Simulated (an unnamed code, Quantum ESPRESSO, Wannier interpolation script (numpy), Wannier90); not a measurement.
# Berry curvature and Hall response of VAu4, part 3 of 4

How large a transverse current does the Berry curvature of VAu4 drive, and how does it follow the filling?

Quantum ESPRESSO and Wannier90; PBE, plane waves, spinors with spin–orbit coupling; Wannier interpolation.

So far. Step 2 (The state with spin–orbit coupling): The run ends ferromagnetic, in the typed pattern.

**9. Berry-phase sums**

Level of this step: Wannier interpolation of PBE plane-wave DFT on spinors with spin-orbit coupling, PseudoDojo norm-conserving fully relativistic potentials; rigid bands, intrinsic parts; majority spin along the axis (Wannier interpolation script (numpy)).

Now the model is summed over the zone. Several meshes show the convergence; the finer ones use the symmetry of the state to skip equivalent points.

A script takes Wannier90's subspace and gauge as they are, with no iterations of its own, and reads the exact spin matrices. Pairs of states closer than 0.02 eV are damped in the spin and orbital sums (the key broadening serves the optics alone). Meshes are rounded to multiples of the Wannier mesh, and the results are averaged over the point group, which imposes its zeros and equalities. Vectors are given as (σ_yz, σ_zx, σ_xy). The axis is that of the majority spin, which the programs print as a positive magnetization (up less down electrons); the magnetic moment of electrons points against their spin, so papers that count along it give the other sign.

berry.in reads:

```
seed = w
model = wannier90
reduce_mesh = true
fermi_energy = 19.49440
temperature = 300
threads = 8
electrons = 49
moments = 1.896 0.000 -0.000  -0.008 -0.001 0.000  -0.008 -0.001 0.000  -0.008 0.000 0.000  -0.008 0.000 0.000
meshes = 12 12 12  24 24 24  32 32 32
outer_window = 9.69 58.73
frozen_window = 9.69 22.49
broadening = 0.2
plane = -0.5 -0.0 -0.5  1 0 0  0 0 1
plane_points = 61
node_window = 0.2
node_mesh = 10
```

On the command line:

```bash
python berry.py berry.in
```

What it wrote:

```text
Wannier interpolation of Berry-phase quantities

 bands 182, functions 90, k-points 64 (4 4 4), neighbours 12
 states in the outer window: 170 to 180; frozen: 56 to 60
 subspace: Omega_I = 68.2990 A^2 [...]; least singular value of the projections 1.75e-01; [...]; share on the trial orbitals 0.9963
 total spread 118.2524 A^2
   n      centre (A)                     spread (A^2)
   1    0.0000    0.0000    0.0000     1.9918
   2    0.0000    0.0000    0.0000     1.9918
   3    0.0000    0.0000    0.0000     2.0987
   4    0.0000    0.0000    0.0000     2.0987
   5    0.0000    0.0000    0.0000     2.0968
   6    0.0000    0.0000    0.0000     2.0968
[...]
sums are averaged over 4 operations of the point group (2 with time reversal)
 Fermi level of the model for 49 electrons at 300 K: 19.5019 eV (+8 meV from the typed one)
 model ready after 31 s

 anomalous Hall conductivity at the Fermi level (S/cm)
   mesh            T = 0: yz          zx          xy    |  T: yz          zx          xy       seconds   points summed
   12   12   12       -550.0      -374.3         0.0  |      -732.6      -259.4         0.0      12.0      1728
   24   24   24       -649.3      -316.0         0.0  |      -701.9      -200.1         0.0      22.8      4352
   32   32   32       -601.1      -239.0         0.0  |      -727.2      -227.7         0.0      53.8      9600
 mesh 12 12 12: spin Hall z:xy x:yz y:zx     473.6     641.0     711.0; orbital     793.9     232.6     896.0; Nernst   2.633   0.408   0.000
 mesh 24 24 24: spin Hall z:xy x:yz y:zx     455.5     620.0     772.2; orbital     762.4     166.1     884.7; Nernst   4.023   0.331   0.000
 mesh 32 32 32: spin Hall z:xy x:yz y:zx     495.4     642.6     756.6; orbital     778.3     181.1     889.8; Nernst   3.889   0.017   0.000
 largest part removed by the averaging on the shifted mesh 12 12 12 (noise of model and mesh): ahc 17, shc 112, ohc 108

 at the Fermi level, T = 300 K: states below 49.000, density of states 4.102 /eV a cell
 anomalous Nernst conductivity yz zx xy (A/(m K)):     3.889     0.017     0.000
 plasma energies xx yy zz (eV):    2.932    2.905    3.299
 spin moment of the model (muB):    1.977    0.000    0.000
 orbital moment about the atoms (muB):   0.0033   0.0026   0.0000
 spin Hall conductivity ((hbar/e) S/cm); rows current, columns field
   x         0.0        0.0     -194.5
             0.0        0.0      642.6
            60.0     -531.5        0.0
   y         0.0        0.0     -604.7
             0.0        0.0      391.6
           756.6     -199.7        0.0
   z      -278.7      495.4        0.0
          -518.6     -225.9        0.0
             0.0        0.0       85.3
 orbital (atom-centred) Hall conductivity ((hbar/e) S/cm); rows current, columns field
   x         0.0        0.0      135.2
             0.0        0.0      181.1
           266.9     -774.9        0.0
   y         0.0        0.0     -106.2
             0.0        0.0      241.4
           889.8       47.8        0.0
   z      -121.6      778.3        0.0
          -671.3     -198.3        0.0
             0.0        0.0     -570.1
[...]
curvature map on 61 x 61 points: largest |Omega| x y z (A^2)      158.8      485.2      132.2

 touching points of neighbouring bands within 0.2 eV: 40 found (70 s; the search isn't exhaustive)
    k (fractional)              lower band  E-EF (eV)  Chern number
  -0.2680  -0.0991  -0.3005       50       0.133       +1
   0.2229   0.0985   0.4418       50       0.124       +1
   0.2182   0.2406   0.3325       50       0.154       -1
  -0.1865  -0.0671   0.4803       49       0.089       -1
   0.0179  -0.3089  -0.4166       50       0.129       -1
   0.4181   0.4824  -0.3852       49       0.010 line or unresolved
  -0.3996  -0.4821   0.4584       51       0.200       -1
  -0.4024   0.4024   0.4018       49      -0.051       -1
  -0.1442   0.1442   0.0263       48       0.151 line or unresolved
   0.3908  -0.4242  -0.2754       49      -0.100 line or unresolved
   0.0685  -0.4081   0.2106       49      -0.118       +1
   0.3089  -0.0179   0.2924       50       0.129       -1
   0.1442  -0.1442  -0.0263       48       0.151 line or unresolved
   0.4200   0.3732  -0.3773       51       0.125 line or unresolved
   0.1347  -0.0406   0.4982       48       0.081       +1
  -0.2182  -0.2406  -0.3325       50       0.154       +1
  -0.0991  -0.2680  -0.3324       50       0.133       -1
  -0.3089   0.0179  -0.2924       50       0.129       +1
  -0.2689   0.0899   0.4036       49       0.022       -1
  -0.3513   0.1247  -0.1458       49      -0.098       -1
   0.1865   0.0671  -0.4803       49       0.089       +1
   0.4749   0.2318  -0.4215       49      -0.070       +1
   0.4176   0.4465  -0.3972       50       0.047       +1
   0.0671   0.1865   0.2267       49       0.089       -1
  -0.4388   0.1294   0.3508       49      -0.188 line or unresolved
   0.1103  -0.3519   0.3275       49      -0.097       -1
  -0.1261   0.4706  -0.0050       49      -0.197       -1
  -0.1294   0.4388   0.0414       49      -0.188 line or unresolved
   0.3319  -0.1241  -0.0526       48      -0.067 line or unresolved
  -0.2406  -0.2182  -0.2086       50       0.154       -1
   0.2318   0.4749  -0.2852       49      -0.070       -1
   0.2400   0.4637   0.1968       50       0.142       +1
   0.4243  -0.3906  -0.3089       49      -0.100 line or unresolved
  -0.4824  -0.4181  -0.4848       49       0.010 line or unresolved
  -0.3689   0.3689  -0.3201       49      -0.094 line or unresolved
   0.4465   0.4176  -0.4669       50       0.047       -1
   0.1241  -0.3319   0.1552       48      -0.067 line or unresolved
  -0.1347   0.0406  -0.4982       48       0.081       -1
   0.1294  -0.4388  -0.0414       49      -0.188 line or unresolved
   0.0430   0.2056   0.0939       48      -0.130       -1

 done after 236 s
```

The job ended after 3.9 min (8 threads of Intel Xeon at 2.70GHz, shared host; peak memory 1.9 GiB).

The model follows the run's bands within 1.5 eV of the Fermi energy to 5.9 meV r.m.s. and 43 meV at worst, inside the 50 and 400 meV that were set as limits.

On the meshes from coarse to fine the Hall conductivity along the spin axis at 300 K reads -733, -702 and -727 S/cm. The last step changes it by about 3 %.

On the meshes from coarse to fine the spin Hall component x:yz at 300 K reads 641, 620 and 643 (hbar/e) S/cm. The last step changes it by about 4 %.

T = 300 K, mesh [32, 32, 32]. The anomalous Hall conductivity by shift of the Fermi energy, zero at the neutral filling:

| shift of the Fermi energy (eV) | yz (S/cm) | zx (S/cm) |
| --- | --- | --- |
| -1.50 | 430 | 86.8 |
| -1.40 | 414 | 14 |
| -1.30 | 308 | 5.8 |
| -1.20 | 245 | 58.3 |
| -1.10 | 168 | 104 |
| -1.00 | 106 | 65.5 |
| -0.90 | 250 | -128 |
| -0.80 | 261 | -164 |
| -0.65 | 31.3 | -79.8 |
| -0.55 | -110 | 228 |
| -0.45 | -477 | 404 |
| -0.35 | -485 | -26.1 |
| -0.25 | -446 | -297 |
| -0.15 | -224 | -245 |
| -0.05 | -515 | -247 |
| 0.00 | -727 | -228 |
| 0.05 | -1075 | -246 |
| 0.15 | -1115 | -192 |
| 0.25 | -440 | -46.1 |
| 0.35 | -450 | -10 |
| 0.45 | -327 | 188 |
| 0.55 | -185 | 198 |
| 0.65 | -22.7 | 48.9 |
| 0.80 | 161 | 15.7 |
| 0.90 | 313 | -53.7 |
| 1.00 | 424 | -156 |
| 1.10 | 298 | -147 |
| 1.20 | 376 | -240 |
| 1.30 | 701 | -445 |
| 1.40 | 622 | -414 |
| 1.50 | 213 | -83.7 |

T = 300 K, mesh [32, 32, 32]. Table of anomalous Nernst conductivity by shift of the Fermi energy, zero at the neutral filling; values in A/(m K):

| shift of the Fermi energy (eV) | yz | zx |
| --- | --- | --- |
| -1.50 | -0.152 | 0.977 |
| -1.40 | 0.524 | 0.352 |
| -1.35 | 0.783 | 0.097 |
| -1.25 | 0.392 | -0.288 |
| -1.20 | 0.76 | -0.595 |
| -1.10 | 0.232 | 0.273 |
| -1.00 | -0.193 | 0.531 |
| -0.95 | -1.13 | 1.38 |
| -0.85 | -0.056 | 0.129 |
| -0.75 | 1.06 | 0.156 |
| -0.70 | 1.35 | -0.739 |
| -0.60 | 1.06 | -2.20 |
| -0.55 | 1.68 | -2.15 |
| -0.45 | 1.88 | 0.405 |
| -0.35 | 0.425 | 4.73 |
| -0.30 | -0.122 | 2.00 |
| -0.20 | -1.55 | -0.397 |
| -0.10 | 2.24 | -0.171 |
| -0.05 | 3.34 | -0.558 |
| 0.00 | 3.89 | 0.017 |
| 0.05 | 4.90 | 0.086 |
| 0.10 | 0.495 | -0.468 |
| 0.20 | -4.84 | -1.06 |
| 0.30 | 0.118 | -0.168 |
| 0.35 | 0.308 | -0.645 |
| 0.45 | -1.1 | -1.06 |
| 0.55 | -1.26 | 0.784 |
| 0.60 | -1.25 | 1.14 |
| 0.70 | -0.927 | 0.415 |
| 0.75 | -0.935 | 0.124 |
| 0.85 | -1.02 | 0.457 |
| 0.95 | -0.731 | 0.528 |
| 1.00 | 0.024 | -0.091 |
| 1.10 | 1.55 | 0.968 |
| 1.20 | -2.58 | 0.832 |
| 1.25 | -2.48 | 1.45 |
| 1.35 | 0.485 | -0.27 |
| 1.40 | 2.25 | -2.08 |
| 1.50 | -0.076 | -1.63 |

Bands and moments of 0 K. Anomalous Nernst conductivity against T; values in A/(m K):

| T (K) | yz | zx |
| --- | --- | --- |
| 50 | 0.719 | -0.096 |
| 100 | 1.18 | 0.038 |
| 150 | 1.68 | 0.106 |
| 200 | 2.38 | 0.121 |
| 300 | 3.89 | 0.017 |
| 400 | 4.80 | -0.123 |
| 500 | 5.04 | -0.231 |

T = 300 K, mesh [32, 32, 32]. Spin Hall conductivity, x:yz against shift of the Fermi energy, zero at the neutral filling:

| shift of the Fermi energy (eV) | spin Hall conductivity, x:yz ((hbar/e) S/cm) |
| --- | --- |
| -1.50 | 565 |
| -1.35 | 496 |
| -1.20 | 454 |
| -1.05 | 457 |
| -0.95 | 399 |
| -0.80 | 297 |
| -0.65 | 240 |
| -0.50 | 258 |
| -0.35 | 320 |
| -0.20 | 494 |
| -0.05 | 603 |
| 0.00 | 643 |
| 0.05 | 752 |
| 0.20 | 439 |
| 0.35 | 248 |
| 0.50 | 298 |
| 0.65 | 186 |
| 0.80 | 140 |
| 0.95 | 149 |
| 1.05 | 195 |
| 1.20 | 281 |
| 1.35 | 379 |
| 1.50 | 426 |

The orbital current is built from atom-centred L of all projected shells; its size, and at times its sign, hang on that choice and on the model.

T = 300 K, mesh [32, 32, 32]. The orbital Hall conductivity, x:yz by shift of the Fermi energy, zero at the neutral filling:

| shift of the Fermi energy (eV) | orbital Hall conductivity, x:yz ((hbar/e) S/cm) |
| --- | --- |
| -1.50 | -258 |
| -1.40 | -216 |
| -1.35 | -173 |
| -1.25 | 18.2 |
| -1.20 | 140 |
| -1.10 | 412 |
| -1.00 | 650 |
| -0.95 | 754 |
| -0.85 | 946 |
| -0.75 | 1107 |
| -0.70 | 1176 |
| -0.60 | 1302 |
| -0.55 | 1362 |
| -0.45 | 1481 |
| -0.35 | 1355 |
| -0.30 | 1120 |
| -0.20 | 532 |
| -0.10 | 317 |
| -0.05 | 277 |
| 0.00 | 181 |
| 0.05 | 120 |
| 0.10 | 47.2 |
| 0.20 | -88.4 |
| 0.30 | -19.5 |
| 0.35 | -5.7 |
| 0.45 | 93.5 |
| 0.55 | 242 |
| 0.60 | 304 |
| 0.70 | 425 |
| 0.75 | 488 |
| 0.85 | 574 |
| 0.95 | 734 |
| 1.00 | 621 |
| 1.10 | 557 |
| 1.20 | 406 |
| 1.25 | 332 |
| 1.35 | 302 |
| 1.40 | 310 |
| 1.50 | -2.4 |

Sign(Ω) log10(1 + |Ω|/Å²), Ω along x of the filled states over k along [1.0, 0.0, 0.0] and k along [0.0, 0.0, 1.0].

Ten even steps from '0' (-1.63) to '9' (1.45), each cell a mean:
```
678766523585665566565325666886
777776645596664466555435666688
776666656357652366345444666678
776666630233332254345543466668
776664311234433434445554156677
776664332346543334455554036788
777764433456763544556552277788
877665444555776986666553566678
877665245555665589855554666678
787666245555665557954555666667
777766435666555545775455667777
777766554577545555666534667777
766666555459755566555542666787
876666455558985566555542566778
876665355666689677555444566778
887772255655445367654334467777
887630455554433345643233466677
776651455544434334432113466677
866664345543452233332036666677
876666444543663256753656666677
886666534555664466695546677777
688666523565665566585325667876
```
Columns: k along [1.0, 0.0, 0.0] from -0.5 to 0.5; rows upwards: k along [0.0, 0.0, 1.0] from -0.5 to 0.5.

Touching points found near the Fermi energy:

| k1 | k2 | k3 | lower band of the model | E - EF (eV) | Chern number (0: line or unresolved) |
| --- | --- | --- | --- | --- | --- |
| -0.268 | -0.0991 | -0.3005 | 50 | 0.133 | 1 |
| 0.2229 | 0.0985 | 0.4418 | 50 | 0.124 | 1 |
| 0.2182 | 0.2406 | 0.3325 | 50 | 0.154 | -1 |
| -0.1865 | -0.0671 | 0.4803 | 49 | 0.089 | -1 |
| 0.0179 | -0.3089 | -0.4166 | 50 | 0.129 | -1 |
| 0.4181 | 0.4824 | -0.3852 | 49 | 0.01 | 0 |
| -0.3996 | -0.4821 | 0.4584 | 51 | 0.2 | -1 |
| -0.4024 | 0.4024 | 0.4018 | 49 | -0.051 | -1 |
| -0.1442 | 0.1442 | 0.0263 | 48 | 0.151 | 0 |
| 0.3908 | -0.4242 | -0.2754 | 49 | -0.1 | 0 |
| 0.0685 | -0.4081 | 0.2106 | 49 | -0.118 | 1 |
| 0.3089 | -0.0179 | 0.2924 | 50 | 0.129 | -1 |
| 0.1442 | -0.1442 | -0.0263 | 48 | 0.151 | 0 |
| 0.42 | 0.3732 | -0.3773 | 51 | 0.125 | 0 |
| 0.1347 | -0.0406 | 0.4982 | 48 | 0.081 | 1 |
| -0.2182 | -0.2406 | -0.3325 | 50 | 0.154 | 1 |
| -0.0991 | -0.268 | -0.3324 | 50 | 0.133 | -1 |
| -0.3089 | 0.0179 | -0.2924 | 50 | 0.129 | 1 |
| -0.2689 | 0.0899 | 0.4036 | 49 | 0.022 | -1 |
| -0.3513 | 0.1247 | -0.1458 | 49 | -0.098 | -1 |
| 0.1865 | 0.0671 | -0.4803 | 49 | 0.089 | 1 |
| 0.4749 | 0.2318 | -0.4215 | 49 | -0.07 | 1 |
| 0.4176 | 0.4465 | -0.3972 | 50 | 0.047 | 1 |
| 0.0671 | 0.1865 | 0.2267 | 49 | 0.089 | -1 |
| -0.4388 | 0.1294 | 0.3508 | 49 | -0.188 | 0 |
| 0.1103 | -0.3519 | 0.3275 | 49 | -0.097 | -1 |
| -0.1261 | 0.4706 | -0.005 | 49 | -0.197 | -1 |
| -0.1294 | 0.4388 | 0.0414 | 49 | -0.188 | 0 |
| 0.3319 | -0.1241 | -0.0526 | 48 | -0.067 | 0 |
| -0.2406 | -0.2182 | -0.2086 | 50 | 0.154 | -1 |
| 0.2318 | 0.4749 | -0.2852 | 49 | -0.07 | -1 |
| 0.24 | 0.4637 | 0.1968 | 50 | 0.142 | 1 |
| 0.4243 | -0.3906 | -0.3089 | 49 | -0.1 | 0 |
| -0.4824 | -0.4181 | -0.4848 | 49 | 0.01 | 0 |
| -0.3689 | 0.3689 | -0.3201 | 49 | -0.094 | 0 |
| 0.4465 | 0.4176 | -0.4669 | 50 | 0.047 | -1 |
| 0.1241 | -0.3319 | 0.1552 | 48 | -0.067 | 0 |
| -0.1347 | 0.0406 | -0.4982 | 48 | 0.081 | -1 |
| 0.1294 | -0.4388 | -0.0414 | 49 | -0.188 | 0 |
| 0.043 | 0.2056 | 0.0939 | 48 | -0.13 | -1 |

[end of part 3 of 4]

[Logs and program files are shortened in this print: banners, set-up blocks, solver, clock and traceback lines can be left out without a mark of their own.]

[Logs are printed without paths, hosts, clocks, repeated set-up lines and the standing remarks that a program may print on its own settings, such as how far it seeks lower states.]

[Hosts, paths, dates, database ids (printed as entryN), source tags and the programs' standing remarks are cut or masked in the printed files.]

[Where a cell is said to come from a database of computed structures, the database is the Materials Project.]

[Lattice constants of own cells that a recipe calls measured were typed without a cited source.]

[This study's Quantum ESPRESSO runs used version 7.5.]
